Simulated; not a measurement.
# Cu_Zn in ZnS (F-43m), charge −1, part 2 of 2

Aim: the structure, spin and electronic states of Cu_Zn in ZnS (F-43m) with charge −1. The model is a cell of 54 host atoms with 1 Zn taken out and 1 Cu put in.

Plane-wave PAW DFT, r2SCAN; relaxation and single points of a defect supercell at fixed charge in a uniform background.

So far: Set-up; Relaxation, r2SCAN.

**3. Single point on the relaxed structure**

Level of this step: plane-wave PAW DFT, r2SCAN; single point of a charged defect supercell on the structure relaxed with r2SCAN; PAW set soft_1.

Defect states can disperse in a cell of this size, so the energy is taken again at a 2×2×2 shifted mesh, on the relaxed structure. This run also reports how far each state near the gap is spread.

The sampling is now a 2×2×2 shifted mesh.

File qm1.point/input.yaml:

```yaml
crystal:
  checkpoint: "../qm1.relax.run"
  host: checkpoint
total_charge: -1
basis:
  ecutwfc: 500
  xc_grid: 2
hamiltonian:
  xc: r2scan
  pseudopotentials: { kind: paw, paw: { folder: soft_1 } }
kpoints:
  mp_grid: { grid: [2, 2, 2], shift: [0.5, 0.5, 0.5] }
scf:
  occupations: { method: fermi_dirac, width: 0.01 }
  max_iter: 80
output:
  forces: true
  eigenvalues: true
  charged_corrections:
    epsilon: 6.09
    static_epsilon: 9.21
    defect_position: [0.666667, 0.333333, 0.666667]
  eigenstates: { localisation: true }
  populations: true
  band_densities: [{ bands: [v1, v1] }, { bands: [c1, c1] }]
  write_density: true
  write_potential: true
  volumetric_format: npy
  elf: true
checkpoint:
  read: "../qm1.relax.run"
  write: "../qm1.point.run"
  compress: false
  write_wavefunctions: false
  write_every: 100000
```

Run with:

```
$ dft run input.yaml --threads 4 --pin off --max-ram 15073MiB --backend cpu --events-out ev --progress --plain --runs-dir out
```

Numbers of over 12 decimals in the logs are rounded to 6 here.

The log of the run:

```text
[...]
crystal.checkpoint: the structure is that of <dir>, a `relax` run, at its step 5: its result, under r2scan at a charge of -1 e; 54 atoms read, 0 with a starting moment; crystal.structure_sha256 for this input is
[...]
Crystal: 54 atoms, lattice volume = 1057.178 Å³
Basis set: ecut = 500 eV, 26813 PW (Γ), exchange–correlation on 180×180×180 points (8 copies of the dense FFT grid, shifted against one another)
Bands: 301, of which v1, the nominal top of the filled ones, is band 247 counted from 1 (246 counted from 0)
Symmetry: 1 space group operations
[...]
k-points: 4 of 8 (time reversal used)
[...]
Stability of the state it starts from, as read at its close in the unpolarized treatment: not read negative (Ritz values of 1 − χ₀K, real part plus size of imaginary part, from 1.0 to 1.2, by its mixing steps under no symmetry)
[...]
SCF iter   8: F=-117600.667297 eV  HF=-117600.667297 eV  |F-HF|=1.61e-8  |Δ(HF+E_count)|=   6.81e-7  Δρ=2.06e-6  dr2=4.99e-8  dr2_τ=7.18e-9  ethr=2.02e-11  ⟨swp⟩=18.0  Hψ=12603  notcnv=0
SCF 1 converged in 8 iterations: F = -117600.667297 eV  dr2 = 4.99e-8
[...]
SCF converged after 8 iterations
Free energy (F): -117600.667297 eV
[...]
Internal energy: -117600.667297 eV  (E = F + TS)
E sigma→0 (E₀):  -117600.667297 eV
Fermi energy:    7.632192 eV
[...]
--- Forces (eV/Å), atoms counted from 1 ---
  atom   1  Zn     0.02571067     0.02725042     0.02429854
  atom   2  S     -0.02124323    -0.03298585    -0.02214742
  [... 2 atoms left out ...]
  atom   5  Zn     0.02102108     0.03240282     0.02883392
  [... 5 atoms left out ...]
  atom  11  Zn     0.02730859     0.03325966     0.03131372
  [... 10 atoms left out ...]
  atom  22  S     -0.01028204    -0.01233520    -0.01355862
  [... 1 atom left out ...]
  atom  24  S     -0.06286343    -0.06153236     0.01911981
  [... 3 atoms left out ...]
  atom  28  S     -0.06366846     0.01956852    -0.06651463
  [... 8 atoms left out ...]
  atom  37  Zn     0.02825374     0.03257465     0.02016108
  [... 2 atoms left out ...]
  atom  40  S      0.01914628    -0.06324450    -0.06472810
  [... 2 atoms left out ...]
  atom  43  Zn     0.03294646     0.03104747     0.02398857
  [... 3 atoms left out ...]
  atom  47  Cu     0.04244887     0.04126005     0.04684587
  [... 5 atoms left out ...]
  atom  53  Zn     0.03192860     0.02681916     0.03553676
  [... 1 atom left out ...]
  max |Σ_I F_I| component: 9.66e-5 eV/Å
--- Charged-cell corrections in eV (Makov–Payne, q = -1.000 e, ε = 6.090 of the electrons, 9.210 with the ions) ---
[...]
E_corr1          = +0.335193  (monopole, q²α_M/2εL)
  F Makov-Payne    = n/a  (the rows are of the electrons' constant alone; dft place-levels tells what screens the charge)
[...]
--- Band table (eV) ---
[...]
[... further k-points left out ...]
--- Löwdin populations: 54 sites ---
  site symbol       q [e]
     0     Zn     10.6800
     1      S      7.1435
  [... 2 atoms left out ...]
     4     Zn     10.6811
  [... 5 atoms left out ...]
    10     Zn     10.6816
  [... 10 atoms left out ...]
    21      S      7.0782
  [... 1 atom left out ...]
    23      S      7.0827
  [... 3 atoms left out ...]
    27      S      7.0829
  [... 8 atoms left out ...]
    36     Zn     10.6811
  [... 2 atoms left out ...]
    39      S      7.0829
  [... 2 atoms left out ...]
    42     Zn     10.6816
  [... 3 atoms left out ...]
    46     Cu     18.4218
  [... 5 atoms left out ...]
    52     Zn     10.6816
  [... 1 atom left out ...]
  spilling = 0.010585 (of n_electrons = 494.000000)
--- Band densities, each state counted as filled ---
  window                                       electrons  max residual (eV)  cut levels
  bands: [v1, v1]                               2.000000             3.5e-9           1
  bands: [c1, c1]                               2.000000             2.2e-4           0
```

Run time: 3.3 min. Hardware: 4 threads of Arm Neoverse V1, shared host; peak memory 7.3 GiB.

Under r2SCAN at a 2×2×2 shifted mesh the largest force component on this structure is 0.07 eV/Å.

States next to the filling edge at the first k-point, on the run's own zero (eigenstates.tsv). The participation number counts the atoms that a state is spread over, of 54; bands count from 0.

```csv
spin,band,energy (eV),occupation,participation,largest share on,share
both,241,5.388,2.00,35.7,Cu47,0.06
both,242,5.753,2.00,1.7,Cu47,0.76
both,243,5.753,2.00,1.7,Cu47,0.76
both,244,6.369,2.00,2.2,Cu47,0.66
both,245,6.512,2.00,2.7,Cu47,0.59
both,246,6.512,2.00,2.7,Cu47,0.59
both,247,8.745,0.00,52.3,Zn1,0.02
both,248,9.466,0.00,49.0,Zn33,0.03
both,249,9.638,0.00,45.7,Zn21,0.04
both,250,9.810,0.00,49.9,Zn31,0.03
both,251,9.811,0.00,49.9,Zn11,0.03
```

Under r2SCAN at the first k-point of a 2×2×2 shifted mesh, the highest filled state is spread over 3 of 54 atoms, and the lowest empty one, 2.23 eV above it, is spread over 52 of 54 atoms.

Löwdin populations of the atoms near the centre, and their excess over far atoms of the same element, which can also hold differences between inequivalent host sites (the log counts sites from 0):

```csv
atom,distance from the centre (Å),electrons,excess
Cu47,0.02,18.422,-
S22,2.30,7.078,-0.066
S24,2.30,7.083,-0.062
S40,2.30,7.083,-0.062
S28,2.31,7.083,-0.062
Zn43,3.77,10.682,0.002
Zn11,3.77,10.682,0.002
Zn37,3.77,10.681,0.001
```

Smooth density of the highest filled band in the ac plane at fractional y = 0.333, through the centre, with atoms of Zn and Cu within 0.45 Å of it.

Ten steps, logarithmic in the rise over the least value, from '0' (0.0 Å⁻³) to '9' (3.0 Å⁻³), each cell a mean:
```
00000000000000000000000000000000
00000000000000000000000000000000
00000000000000000010000000000000
00000000000000000011000000000000
00000000000000000000000000000000
00000000000000000011100000000000
00000000000000000124651000000000
00000000000000000025897300000000
00000000000000000001488520000000
00000000000000000000035310010000
00000000000000000000001110011000
00000000000000000000000000000000
00000000000000000000000000000000
00000000000000000000000000000000
00000000000000000000000000000000
00000000000000000000000000000000
00000000000000000000000000000000
00000000000000000000000000000000
00000000000000000000000000000000
00000000000000000000000000000000
00000000000000000000000000000000
00000000000000000000000000000000
00000000000000000000000000000000
00000000000000000000000000000000
```
Columns run along a (11.4 Å), rows up along c (11.4 Å). Atoms in or near the plane, at fractional coordinates: Zn at (0.00, 0.00), Zn at (0.00, 0.34), Zn at (0.00, 0.66), Zn at (0.34, 0.00), Zn at (0.33, 0.33), Zn at (0.34, 0.66), Zn at (0.66, 0.00), Zn at (0.66, 0.34), Cu at (0.67, 0.67).

Smooth density of the lowest empty band in the ac plane at fractional y = 0.333, through the centre, with atoms of Zn and Cu within 0.45 Å of it.

Ten steps, logarithmic in the rise over the least value, from '0' (0.23 × 1e-3 Å⁻³) to '9' (8.48 × 1e-3 Å⁻³), each cell a mean:
```
86663455677855434445677664454577
77763687557777546764567764577656
67764589855777646776457764579864
46765357763566643566435665457764
45666544443456553223223455544443
66666666666666554420023445566666
77765667766676544443454444567766
86754456768766543334797432346768
75652444567755434322587301344566
66643677546666446753134311466545
56653688753666426876324431367763
24554367751355423676423444246763
23555544443455543234444555544442
55555677766666555555566655666655
66655678877787655676567765567765
86653357879877533466697764446768
86652345678867534345677664344577
78763677567887647764577764577657
67764588755787647887457774479864
46765357752466644677435665347764
45666544432355654334334566544443
66666677655555555555556666667666
77766678866666445676567765567876
97764457879766422466687764456778
```
Columns run along a (11.4 Å), rows up along c (11.4 Å). Atoms in or near the plane, at fractional coordinates: Zn at (0.00, 0.00), Zn at (0.00, 0.34), Zn at (0.00, 0.66), Zn at (0.34, 0.00), Zn at (0.33, 0.33), Zn at (0.34, 0.66), Zn at (0.66, 0.00), Zn at (0.66, 0.34), Cu at (0.67, 0.67).

ELF in the ac plane at fractional y = 0.333, through the centre, with atoms of Zn and Cu within 0.45 Å of it. It is the smooth field of the valence electrons, not physical close to the nuclei.

Ten even steps from '0' (0.00) to '9' (0.83), each cell a mean:
```
00127887410001378862000025898520
11127999852111389997311125999962
31126999995211379999842125999997
52113799998411158999963112699998
52001367886410014677753100257887
21000012222210001222222100012222
11111111100111111121221111111110
00124542100001355321473113553100
00127987310001378852244114887410
11127999852111389997312114999962
31126999995211379999832114899996
52113799998411258999963112699998
52000357876410014677763100257777
21100012222210001222222100012222
01111111100111111111001111111100
00124542100011355321000123553100
00127887310001388862000025888520
11127999852111489998411126999962
31126999995211389999842125999997
52113799998411158999973112699998
52000367886410014678763100257887
21000012222210001222222100012222
11111111100111111111001111111100
00124542100001355321000124553100
```
Columns run along a (11.4 Å), rows up along c (11.4 Å). Atoms in or near the plane, at fractional coordinates: Zn at (0.00, 0.00), Zn at (0.00, 0.34), Zn at (0.00, 0.66), Zn at (0.34, 0.00), Zn at (0.33, 0.33), Zn at (0.34, 0.66), Zn at (0.66, 0.00), Zn at (0.66, 0.34), Cu at (0.67, 0.67).

From the caveats of place-levels on the r2SCAN run of this state at a 2×2×2 shifted mesh, each cut to its opening words:

- charge −1: its alignment with the host at atomic sites is doubtful: the mean over the far sites moves by +0.0549 eV from their farther parts to their nearer, more than [...]

**4. Outcome**

| Property | Result |
| --- | --- |
| charge | −1 |
| total moment | none, the run has no spin polarisation |
| energy gained in the first finished relaxation of this state as set up | 0.67 eV, from the randomly displaced start |
| largest displacement from the ideal sites | 0.05 Å |
| neighbours of Cu47 | S 2.28, S 2.31, S 2.31, S 2.31, Zn 3.77, Zn 3.77, Zn 3.77, Zn 3.77, Zn 3.78, Zn 3.78, Zn 3.78, Zn 3.78, Zn 3.78, Zn 3.78 Å |
| correction by place-levels, image charge and alignment (r2SCAN) | 0.19 eV |
| move of Cu47 off its site | 0.01 Å |
| highest filled state at the first k-point | spread over 3 of 54 atoms |
| lowest empty state at the first k-point | 2.23 eV above it, spread over 52 of 54 atoms |

In words: At charge −1 the cell relaxes by 0.67 eV from its start (a figure that depends in part on that start) in its first finished relaxation; after the last one (r2SCAN) atoms stand up to 0.05 Å from the ideal sites; at the first k-point the highest filled state is spread over 3 of 54 atoms and the lowest empty one lies 2.23 eV above it. place-levels (r2SCAN) holds charge −1 at 0 μB, and puts (0/−1) at 0.72 eV above the valence top, with a gap of 2.70 eV. The energy fell by 0.665 eV from the randomly displaced start; against the sites as typed, Zn53 ends farthest off, by 0.05 Å, once the mean shift is taken out. Against a neutral run at the same places, place-levels reads the difference in charge as narrow (1.37 Å where it is widest against the cell, wide from 1.62 Å); the carrier so read can be that of either run. What this leaves open: r2SCAN makes the gap too small and tends to spread out bound carriers.

[Logs are printed without paths, hosts, clocks, repeated set-up lines and the standing remarks that a program may print on its own settings, such as how far it seeks lower states.]

[Hosts, paths, dates, database ids (printed as entryN), source tags and the programs' standing remarks are cut or masked in the printed files.]

[A defect's name tells the site on which it was built; relaxed atoms can leave that site.]

[For some hosts the program warned that the k-mesh of the response run may be too coarse for force constants and the static dielectric constant; such warnings are not shown here.]
